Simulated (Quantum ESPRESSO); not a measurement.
# InP (F-43m): phonons by level of theory

How much do the vibrations of InP (F-43m) move from one level of theory to another?

Program: Quantum ESPRESSO 7.5. Level of theory: DFT LDA, scalar-relativistic, plane waves, PseudoDojo norm-conserving pseudopotentials. Results are calculated unless marked as measured.

The experiments to compare with:

For InP, zinc blende (B3) (undoped (001) wafer, vertical gradient freeze, not indented), “Effect of the Indentation Load on the Raman Spectra of the InP Crystal” (2022, pmc:9331096) gives, by confocal micro-Raman, 532 nm: Raman mode (TO) 306.9 ± 0.3 cm⁻¹ [TO mode is forbidden in backscattering from a (001) surface, so the line is weak].

Report form: the programs' logs are mostly left out.

The database entry behind the starting cell differs from later determinations by our own check (0.1 to 0.3 % short, probably kX units), so it need not match the best structure at ambient conditions.

**1. Starting point**

It takes space group F-43m (No. 216, cubic). Conventional cell: a = 5.861 Å, b = 5.861 Å, c = 5.861 Å, α = 90.00°, β = 90.00°, γ = 90.00°. Nearest to In lie 4 P at 2.54 Å. P has 4 In at 2.54 Å nearest. Farther neighbours are not listed.

**2. A first look**

A cheap run with smearing and empty bands tells whether the crystal has a gap, which decides between fixed occupations and smearing later on.

The input, probe.in:

```
&control
   calculation = 'scf'
   prefix = 'x'
   outdir = './tmp'
   pseudo_dir = './pseudo'
   tprnfor = .true.
   tstress = .true.
   verbosity = 'high'
/
&system
   ibrav = 0
   nat = 2
   ntyp = 2
   ecutwfc = 70.0
   occupations = 'smearing'
   smearing = 'gaussian'
   degauss = 0.01
/
&electrons
   conv_thr = 1.0d-07
   mixing_beta = 0.7
   electron_maxstep = 100
/
ATOMIC_SPECIES
 In    114.8180  In.upf
 P      30.9738  P.upf
CELL_PARAMETERS angstrom
     0.000000000    2.930500000    2.930500000
     2.930500000    0.000000000    2.930500000
     2.930500000    2.930500000    0.000000000
ATOMIC_POSITIONS crystal
 In     0.000000000   0.000000000   0.000000000
 P      0.250000000   0.250000000   0.250000000
K_POINTS automatic
 6 6 6 0 0 0
```

The run is started by

```sh
$ OMP_NUM_THREADS=1 mpirun -n 4 pw.x -nk 4 -in probe.in > probe.out
```

Elapsed: 8.4 s, on 4 MPI ranks of Intel Xeon at 2.50GHz (Skylake/Cascade Lake), shared host.

Numbers from this step:

```
volume per atom   : 25.17 Å³
pressure          : -1.392 GPa
gap on the k-mesh : 0.4831 eV
```

A gap of 0.48 eV opens on this mesh, so the crystal is taken as an insulator; the start stands at -1.4 GPa.

**3. Relaxing the cell and atoms**

The relaxation runs at a cutoff a fifth above that of the response, since stress converges more slowly with the basis than frequencies do. Forces and stress are brought to rest with tight thresholds.

The input, relax.in:

```
&control
   calculation = 'vc-relax'
   prefix = 'x'
   outdir = './tmp'
   pseudo_dir = './pseudo'
   tprnfor = .true.
   tstress = .true.
   forc_conv_thr = 2.0d-05
   etot_conv_thr = 1.0d-07
   nstep = 40
/
&system
   ibrav = 0
   nat = 2
   ntyp = 2
   ecutwfc = 84
   occupations = 'fixed'
   nbnd = 11
/
&electrons
   conv_thr = 1.0d-11
   mixing_beta = 0.7
   electron_maxstep = 100
/
&ions
/
&cell
   press_conv_thr = 0.2
/
ATOMIC_SPECIES
 In    114.8180  In.upf
 P      30.9738  P.upf
CELL_PARAMETERS angstrom
     0.000000000    2.930500000    2.930500000
     2.930500000    0.000000000    2.930500000
     2.930500000    2.930500000    0.000000000
ATOMIC_POSITIONS crystal
 In     0.000000000   0.000000000   0.000000000
 P      0.250000000   0.250000000   0.250000000
K_POINTS automatic
 10 10 10 0 0 0
```

The run is started by

```sh
$ OMP_NUM_THREADS=1 mpirun -n 4 pw.x -nk 4 -in relax.in > relax.out
```

It took 2.1 min on 4 MPI ranks; 8.5 min of CPU time.

Relaxation path:

| step | energy less that of the first step (eV) | largest force (eV/Å) | pressure (GPa) | volume (Å³) |
| --- | --- | --- | --- | --- |
| 1 | 0.0000 | 0.0000 | -1.34 | 50.33 |
| 2 | -0.0024 | 0.0000 | -0.89 | 49.99 |
| 3 | -0.0041 | 0.0000 | -0.18 | 49.48 |
| 4 | -0.0042 | 0.0000 | 0.00 | 49.35 |
| 5 | -0.0042 | 0.0000 | 0.00 | 49.35 |
| 6 | -0.0042 | 0.0000 | 0.00 | 49.35 |

| conventional cell, symmetrised | before | after | change |
| --- | --- | --- | --- |
| a (Å) | 5.861 | 5.823 | -0.7 % |
| b (Å) | 5.861 | 5.823 | -0.7 % |
| c (Å) | 5.861 | 5.823 | -0.7 % |
| volume (Å³/atom) | 25.17 | 24.68 | -2.0 % |

Final coordinates:

```xyz
2
Lattice="0.0000 2.9113 2.9113 2.9113 0.0000 2.9113 2.9113 2.9113 0.0000" Properties=species:S:1:pos:R:3 pbc="T T T"
In    0.0000    0.0000    0.0000
P     1.4556    1.4556    1.4556
```

The last row of the table of steps is pw.x's closing run on a basis chosen anew for the final cell, so its energy can jump.

This step gave:

| Quantity | Value |
| --- | --- |
| volume per atom | 24.68 Å³ |
| pressure | 0.002 GPa |
| gap on the k-mesh | 0.5949 eV |

The volume changes by -2.0 % from the cell with which this run began.

**4. Ground state**

The response is built on this ground state, so it is converged far tighter than an energy would need. With a gap, occupations are fixed, which also allows the response to an electric field.

The input, scf.in:

```
&control
   calculation = 'scf'
   prefix = 'x'
   outdir = './tmp'
   pseudo_dir = './pseudo'
   tprnfor = .true.
   tstress = .true.
/
&system
   ibrav = 0
   nat = 2
   ntyp = 2
   ecutwfc = 70.0
   occupations = 'fixed'
   nbnd = 11
/
&electrons
   conv_thr = 1.0d-12
   mixing_beta = 0.7
   electron_maxstep = 100
/
ATOMIC_SPECIES
 In    114.8180  In.upf
 P      30.9738  P.upf
CELL_PARAMETERS angstrom
     0.000000000    2.911293188    2.911293188
     2.911293188    0.000000000    2.911293188
     2.911293188    2.911293188    0.000000000
ATOMIC_POSITIONS crystal
 In     0.000000000   0.000000000   0.000000000
 P      0.250000000   0.250000000   0.250000000
K_POINTS automatic
 10 10 10 0 0 0
```

The run is started by

```sh
$ OMP_NUM_THREADS=1 mpirun -n 4 pw.x -nk 4 -in scf.in > scf.out
```

Elapsed: 26 s, on 4 MPI ranks; 1.7 min of CPU time.

This step gave:

```
pressure : -0.001 GPa
```

The cell stands at -0.001 GPa, close enough for phonons.

**5. Linear response at Γ**

At q = 0 one unit cell holds all displacements; symmetry groups them into irreducible representations that are solved one by one. The response to a field gives ε∞ and the Born charges, which polar modes need.

The input, ph.in:

```
phonons
&inputph
   prefix = 'x'
   outdir = './tmp'
   fildyn = 'g.dyn'
   tr2_ph = 1.0d-18
   epsil = .true.
/
0.000000000000 0.000000000000 0.000000000000
```

The run is started by

```sh
$ OMP_NUM_THREADS=1 mpirun -n 4 ph.x -nk 4 -in ph.in > ph.out
```

Wall time 9.7 min (4 MPI ranks); 39 min of CPU time.

Read from the output:

| Property | Result |
| --- | --- |
| miss of the charge sum rule | 0.05441 e |
| largest acoustic frequency at the zone centre before the sum rule | 1.33 cm⁻¹ |
| highest optical zone-centre mode (no LO-TO term) | 304.2 cm⁻¹ |
| lowest optical zone-centre mode | 304.2 cm⁻¹ |
| mean high-frequency dielectric constant | 14.63 |
| largest Born charge in size (third of the trace) | 2.533 e |

Born charge (rows field, columns displacement), before the sum rule (e), principal values of the symmetric part by kind of site:

| atom | atoms with these values | low | middle | high | mean |
| --- | --- | --- | --- | --- | --- |
| In1 | 1 | 2.48 | 2.48 | 2.48 | 2.48 |
| P2 | 1 | -2.53 | -2.53 | -2.53 | -2.53 |

In full for In1:

```
2.48 0.00 0.00
0.00 2.48 0.00
0.00 0.00 2.48
```

High-frequency dielectric tensor:

```
14.63  0.00  0.00
 0.00 14.63  0.00
 0.00  0.00 14.63
```

The acoustic modes at Γ come out as far as 1.3 cm⁻¹ from zero, where they should vanish, a small numerical error; the Born charges miss their sum rule by 0.054 e, too much: mesh or cutoff is short for the field response.

**6. Zone-centre analysis**

A rigid shift of the crystal must cost nothing, but grids and finite bases break this; the acoustic sum rule is imposed before the matrix is diagonalised again. With Born charges the intensities follow, and the static dielectric tensor.

The input, dynmat.in:

```
&input
   fildyn = 'g.dyn'
   asr = 'simple'
   fileig = 'dynmat.eig'
   lperm = .true.
/
```

The run is started by

```sh
$ dynmat.x -in dynmat.in > dynmat.out
```

The job ended after 0.72 s (1 thread).

Read from the output:

* mean static dielectric constant: 17.41

Unit eigenvectors of the mass-weighted matrix after the sum rule; no LO-TO term. The modes at Γ (shares of kinetic energy by element, %):

| mode | frequency (cm⁻¹) | symmetry | In % | P % |
| --- | --- | --- | --- | --- |
| 1 | 0.0 | acoustic | 79 | 21 |
| 2 | 0.0 | acoustic | 79 | 21 |
| 3 | 0.0 | acoustic | 79 | 21 |
| 4 | 304.2 | T2 | 21 | 79 |
| 5 | 304.2 | T2 | 21 | 79 |
| 6 | 304.2 | T2 | 21 | 79 |

Displacements in mode 5 (304.2 cm⁻¹), the largest set to 1:
```
In1  0.00 -0.27  0.00
P2   0.00  1.00  0.00
```

Degenerate modes summed, no LO-TO term. Lines of the infrared spectrum (strongest = 100):

| position (cm⁻¹) | lines merged | label | IR intensity, relative |
| --- | --- | --- | --- |
| 304 | 3 | T2 | 100 |

Static dielectric tensor (ions relaxed, fixed cell):

```
17.41  0.00  0.00
 0.00 17.41  0.00
 0.00  0.00 17.41
```

The rule moves no optical mode by more than 0.1 cm⁻¹.

**7. Modes along a direction of q (1 0 0)**

A longitudinal polar mode sets up a macroscopic field that stiffens it; the term hangs on the direction from which q goes to zero.

The input, dynmat.in:

```
&input
   fildyn = 'g.dyn'
   asr = 'simple'
   fileig = 'dynmat.eig'
   q(1) = 1.0
   q(2) = 0.0
   q(3) = 0.0
/
```

The run is started by

```sh
$ dynmat.x -in dynmat.in > dynmat.out
```

The job ended after 0.64 s (1 thread).

Read from the output:

* highest mode moved by the LO-TO term: 331.8 cm⁻¹

Zone-centre frequencies as printed; negative means imaginary. Modes:

| mode | frequency (cm⁻¹) |
| --- | --- |
| 1 | 0 |
| 2 | 0 |
| 3 | 0 |
| 4 | 304.2 |
| 5 | 304.2 |
| 6 | 331.8 |

The field moves one mode, from 304 to 332 cm⁻¹; the others stay.

**8. Relaxation, PBE, PseudoDojo NC**

Each level has its own equilibrium cell, and frequencies belong to that cell.

The potential files change with the level, under the same file names as before.

This step: DFT PBE, scalar-relativistic, plane waves, PseudoDojo norm-conserving pseudopotentials (Quantum ESPRESSO 7.5).

relax.in, as its differences from that of step 3:

```diff
@@ -33,5 +33,5 @@
 CELL_PARAMETERS angstrom
-     0.000000000    2.930500000    2.930500000
-     2.930500000    0.000000000    2.930500000
-     2.930500000    2.930500000    0.000000000
+     0.000000000    2.911293188    2.911293188
+     2.911293188    0.000000000    2.911293188
+     2.911293188    2.911293188    0.000000000
 ATOMIC_POSITIONS crystal
@@ -40,2 +40,2 @@
 K_POINTS automatic
- 10 10 10 0 0 0
+ 8 8 8 0 0 0
```

The run is started by

```sh
$ OMP_NUM_THREADS=1 mpirun -n 4 pw.x -nk 4 -in relax.in > relax.out
```

The job ended after 1.9 min (4 MPI ranks; 7.7 min of CPU time).

The steps of the relaxation:

| step | energy less that of the first step (eV) | largest force (eV/Å) | pressure (GPa) | volume (Å³) |
| --- | --- | --- | --- | --- |
| 1 | 0.0000 | 0.0000 | 4.95 | 49.35 |
| 2 | -0.0310 | 0.0000 | 3.00 | 50.61 |
| 3 | -0.0488 | 0.0000 | 1.11 | 52.01 |
| 4 | -0.0520 | 0.0000 | 0.08 | 52.88 |
| 5 | -0.0521 | 0.0000 | 0.00 | 52.95 |
| 6 | -0.0521 | 0.0000 | 0.00 | 52.95 |
| 7 | -0.0522 | 0.0000 | 0.01 | 52.95 |

| conventional cell, symmetrised | before | after | change |
| --- | --- | --- | --- |
| a (Å) | 5.823 | 5.961 | +2.4 % |
| b (Å) | 5.823 | 5.961 | +2.4 % |
| c (Å) | 5.823 | 5.961 | +2.4 % |
| volume (Å³/atom) | 24.68 | 26.48 | +7.3 % |

The relaxed structure:

```
In P
1.0
     0.00000    2.98044    2.98044
     2.98044    0.00000    2.98044
     2.98044    2.98044    0.00000
In P
1 1
Direct
  0.00000 0.00000 0.00000
  0.25000 0.25000 0.25000
```

Read from the output:

| Quantity | Value |
| --- | --- |
| volume per atom | 26.48 Å³ |
| pressure | 0.005 GPa |
| gap on the k-mesh | 0.4329 eV |

The volume changes by +7.3 % from the cell with which this run began.

**9. Ground state, PBE, PseudoDojo NC**

scf.in, as its differences from that of step 4:

```diff
@@ -25,5 +25,5 @@
 CELL_PARAMETERS angstrom
-     0.000000000    2.911293188    2.911293188
-     2.911293188    0.000000000    2.911293188
-     2.911293188    2.911293188    0.000000000
+     0.000000000    2.980437848    2.980437848
+     2.980437848    0.000000000    2.980437848
+     2.980437848    2.980437848    0.000000000
 ATOMIC_POSITIONS crystal
```

The run is started by

```sh
$ OMP_NUM_THREADS=1 mpirun -n 4 pw.x -nk 4 -in scf.in > scf.out
```

The job ended after 30 s (4 MPI ranks).

Read from the output:

| Quantity | Value |
| --- | --- |
| pressure | 0.01200 GPa |
| gap on the k-mesh | 0.4334 eV |

**10. Zone-centre response, PBE, PseudoDojo NC**

It starts from a fresh copy of the ground state of step 9.

ph.in is that of step 5.

The run is started by

```sh
$ OMP_NUM_THREADS=1 mpirun -n 4 ph.x -nk 4 -in ph.in > ph.out
```

It took 11 min on 4 MPI ranks.

This step gave:

```yaml
miss_of_the_charge_sum_rule: 0.06294 e
largest_acoustic_frequency_at_the_zone_centre_before_the_sum_rule: -1.97 cm⁻¹
highest_optical_zone_centre_mode_no_lo_to_term: 284.6 cm⁻¹
lowest_optical_zone_centre_mode: 284.6 cm⁻¹
mean_high_frequency_dielectric_constant: 19.12
largest_born_charge_in_size_third_of_the_trace: 2.705 e
```

Born charge (rows field, columns displacement), before the sum rule (e), principal values of the symmetric part by kind of site:

| atom | atoms with these values | low | middle | high | mean |
| --- | --- | --- | --- | --- | --- |
| In1 | 1 | 2.64 | 2.64 | 2.64 | 2.64 |
| P2 | 1 | -2.71 | -2.71 | -2.71 | -2.71 |

In full for P2:

```
-2.71  0.00  0.00
 0.00 -2.71  0.00
 0.00  0.00 -2.71
```

The acoustic modes at Γ come out as far as 2.0 cm⁻¹ from zero, where they should vanish, a small numerical error; the Born charges miss their sum rule by 0.063 e, too much: mesh or cutoff is short for the field response.

**11. Zone-centre analysis, PBE, PseudoDojo NC**

The input, dynmat.in:

```
&input
   fildyn = 'g.dyn'
   asr = 'simple'
   fileig = 'dynmat.eig'
   lperm = .true.
/
```

The run is started by

```sh
$ dynmat.x -in dynmat.in > dynmat.out
```

The job ended after 0.74 s (1 thread).

This step gave:

| Quantity | Value |
| --- | --- |
| mean static dielectric constant | 22.48 |

Unit eigenvectors of the mass-weighted matrix after the sum rule; no LO-TO term. The modes at Γ (shares of kinetic energy by element, %):

| mode | frequency (cm⁻¹) | symmetry | In % | P % |
| --- | --- | --- | --- | --- |
| 1 | 0.0 | acoustic | 79 | 21 |
| 2 | 0.0 | acoustic | 79 | 21 |
| 3 | 0.0 | acoustic | 79 | 21 |
| 4 | 284.6 | T2 | 21 | 79 |
| 5 | 284.6 | T2 | 21 | 79 |
| 6 | 284.6 | T2 | 21 | 79 |

With PBE and PseudoDojo NC the highest optical mode lies at 285 cm⁻¹, -6.4 % from the first level, in a cell 7.3 % larger.

**12. Check by a frozen phonon, PBE, PseudoDojo NC**

The atoms are moved along one mode, by 0.015 Å at most in any Cartesian component, and the restoring forces give its frequency without the response code: a check of the response kernel of this functional.

The input, frozen.in:

```
&control
   calculation = 'scf'
   prefix = 'x'
   outdir = './tmp'
   pseudo_dir = './pseudo'
   tprnfor = .true.
/
&system
   ibrav = 0
   nat = 2
   ntyp = 2
   ecutwfc = 70.0
   occupations = 'fixed'
   nbnd = 11
/
&electrons
   conv_thr = 1.0d-11
   mixing_beta = 0.7
   electron_maxstep = 100
/
ATOMIC_SPECIES
 In    114.8180  In.upf
 P      30.9738  P.upf
CELL_PARAMETERS angstrom
     0.000000000    2.980437848    2.980437848
     2.980437848    0.000000000    2.980437848
     2.980437848    2.980437848    0.000000000
ATOMIC_POSITIONS crystal
 In     0.000678830  -0.000678830  -0.000678830
 P      0.247483591   0.252516409   0.252516409
K_POINTS automatic
 10 10 10 0 0 0
```

The run is started by

```sh
$ OMP_NUM_THREADS=1 mpirun -n 4 pw.x -nk 4 -in frozen.in > frozen.out
```

The job ended after 1.8 min (4 MPI ranks).

Numbers from this step:

* gap on the k-mesh: 0.3989 eV
* frequency from the forces: 284.6 cm⁻¹
* frequency from linear response: 284.6 cm⁻¹

The forces give 284.6 cm⁻¹ against 284.6 cm⁻¹ from linear response after the sum rule.

**13. Modes along a direction of q (0 0 1)**

The input, dynmat.in:

```
&input
   fildyn = 'g.dyn'
   asr = 'simple'
   fileig = 'dynmat.eig'
   q(1) = 0.0
   q(2) = 0.0
   q(3) = 1.0
/
```

The run is started by

```sh
$ dynmat.x -in dynmat.in > dynmat.out
```

Run time: 0.64 s. Hardware: 1 thread.

Numbers from this step:

```yaml
highest_mode_moved_by_the_lo_to_term: 308.7 cm⁻¹
```

Zone-centre frequencies as printed; negative means imaginary. Modes:

| mode | frequency (cm⁻¹) |
| --- | --- |
| 1 | 0 |
| 2 | 0 |
| 3 | 0 |
| 4 | 284.6 |
| 5 | 284.6 |
| 6 | 308.7 |

The field moves one mode, from 285 to 309 cm⁻¹; the others stay.

**14. Relaxing the cell and atoms, PBEsol, PseudoDojo NC**

The potential files change with the level, under the same file names as before.

This step: DFT PBEsol, scalar-relativistic, plane waves, PseudoDojo norm-conserving pseudopotentials (Quantum ESPRESSO 7.5).

relax.in is that of step 8.

The run is started by

```sh
$ OMP_NUM_THREADS=1 mpirun -n 4 pw.x -nk 4 -in relax.in > relax.out
```

Elapsed: 1.8 min, on 4 MPI ranks.

The steps of the relaxation:

| step | energy less that of the first step (eV) | largest force (eV/Å) | pressure (GPa) | volume (Å³) |
| --- | --- | --- | --- | --- |
| 1 | 0.0000 | 0.0000 | 2.14 | 49.35 |
| 2 | -0.0058 | 0.0000 | 1.33 | 49.89 |
| 3 | -0.0092 | 0.0000 | 0.48 | 50.49 |
| 4 | -0.0098 | 0.0000 | 0.02 | 50.84 |
| 5 | -0.0098 | 0.0000 | 0.00 | 50.85 |
| 6 | -0.0098 | 0.0000 | 0.00 | 50.85 |

| conventional cell, symmetrised | before | after | change |
| --- | --- | --- | --- |
| a (Å) | 5.823 | 5.881 | +1.0 % |
| b (Å) | 5.823 | 5.881 | +1.0 % |
| c (Å) | 5.823 | 5.881 | +1.0 % |
| volume (Å³/atom) | 24.68 | 25.43 | +3.0 % |

The relaxed structure:

```
In P
1.0
     0.00000    2.94051    2.94051
     2.94051    0.00000    2.94051
     2.94051    2.94051    0.00000
In P
1 1
Direct
  0.00000 0.00000 0.00000
  0.25000 0.25000 0.25000
```

This step gave:

```
volume per atom   : 25.43 Å³
pressure          : 0.002 GPa
gap on the k-mesh : 0.5581 eV
```

The volume changes by +3.0 % from the cell with which this run began.

**15. Self-consistent run for the response, PBEsol, PseudoDojo NC**

scf.in, as its differences from that of step 9:

```diff
@@ -25,5 +25,5 @@
 CELL_PARAMETERS angstrom
-     0.000000000    2.980437848    2.980437848
-     2.980437848    0.000000000    2.980437848
-     2.980437848    2.980437848    0.000000000
+     0.000000000    2.940509663    2.940509663
+     2.940509663    0.000000000    2.940509663
+     2.940509663    2.940509663    0.000000000
 ATOMIC_POSITIONS crystal
```

The run is started by

```sh
$ OMP_NUM_THREADS=1 mpirun -n 4 pw.x -nk 4 -in scf.in > scf.out
```

The job ended after 30 s (4 MPI ranks; 2 min of CPU time).

Numbers from this step:

* pressure: 0.007000 GPa
* gap on the k-mesh: 0.5587 eV

[end of part 1 of 2]

[Host names and launcher messages were left out of these logs when they were recorded.]

[Logs are printed without paths, hosts, clocks, repeated set-up lines and the standing remarks that a program may print on its own settings, such as how far it seeks lower states.]

[Hosts, paths, dates, database ids (printed as entryN), source tags and the programs' standing remarks are cut or masked in the printed files.]
